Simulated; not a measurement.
Records of electronic-structure calculations.

```xyz
8
Lattice="5.689 0.000 0.000 0.000 3.530 0.000 0.000 0.000 6.151" Properties=species:S:1:pos:R:3 pbc="T T T" subject="GePd (Pnma): converging λ and the resistivity" method="DFT LDA, scalar-relativistic, plane waves, PAW; PAW set soft_1" program="unnamed code" settings_of_one_run="cutoff 420 eV, 6×10×5 k-mesh, Methfessel-Paxton occupations, smearing width 0.2 eV, 8×12×8 scattering mesh, 2×2×1 q-mesh, PAW set soft 1" cost="14 runs, 78 min in all on 8 threads of Arm Neoverse V2, shared host (the runs of this entry)" notes="The program’s warnings: eigensolver not converged. The q mesh has one point along an axis, so branches along it are rough. The resistivity is not converged: the component that moves most changes by 21 % between the two finest meshes at 300 K. In the run quoted no mode is imaginary at the wavevectors of the 2×2×1 mesh; another run of the session found or stopped at an imaginary mode. The q mesh has a single point along one axis, so the branches along it come from the interpolation and are rough. Only scattering by harmonic phonons counts; impurities, grain boundaries and thermal expansion are left out." run="LDA, q 2×2×1, k 6×10×5, scattering 8×12×8 (k mesh 6×10×5)" coupling_constant_lambda="0.278" log_mean_phonon_energy_omega_log="14.1 meV" states_at_the_fermi_level="1.02 states/eV/spin/cell" resistivity_at_300_k="13.1, 12.7, 16.0 μΩ cm (xx, yy, zz)" drude_plasma_energy="5.31, 5.35, 4.46 eV (xx, yy, zz)" resistivity_times_mean_free_path="13.2, 14.2, 19.7 × 10⁻¹⁶ Ω m² (xx, yy, zz)" hall_coefficient_at_300_k="-5.5, -24, -0.26 (field along x, y, z) × 10⁻¹¹ m³/C" change_between_its_two_finest_scattering_meshes="λ 10 %, resistivity at 300 K 21 %" time_of_that_run="9.8 min"
Ge    4.634    2.647    3.569
Ge    1.055    0.882    2.582
Ge    3.900    0.882    0.494
Ge    1.790    2.647    5.657
Pd    5.659    2.647    1.165
Pd    0.030    0.882    4.986
Pd    2.874    0.882    4.241
Pd    2.815    2.647    1.910
```

[Logs are printed without paths, hosts, clocks, repeated set-up lines and the standing remarks that a program may print on its own settings, such as how far it seeks lower states.]

[Hosts, paths, dates, database ids (printed as entryN), source tags and the programs' standing remarks are cut or masked in the printed files.]
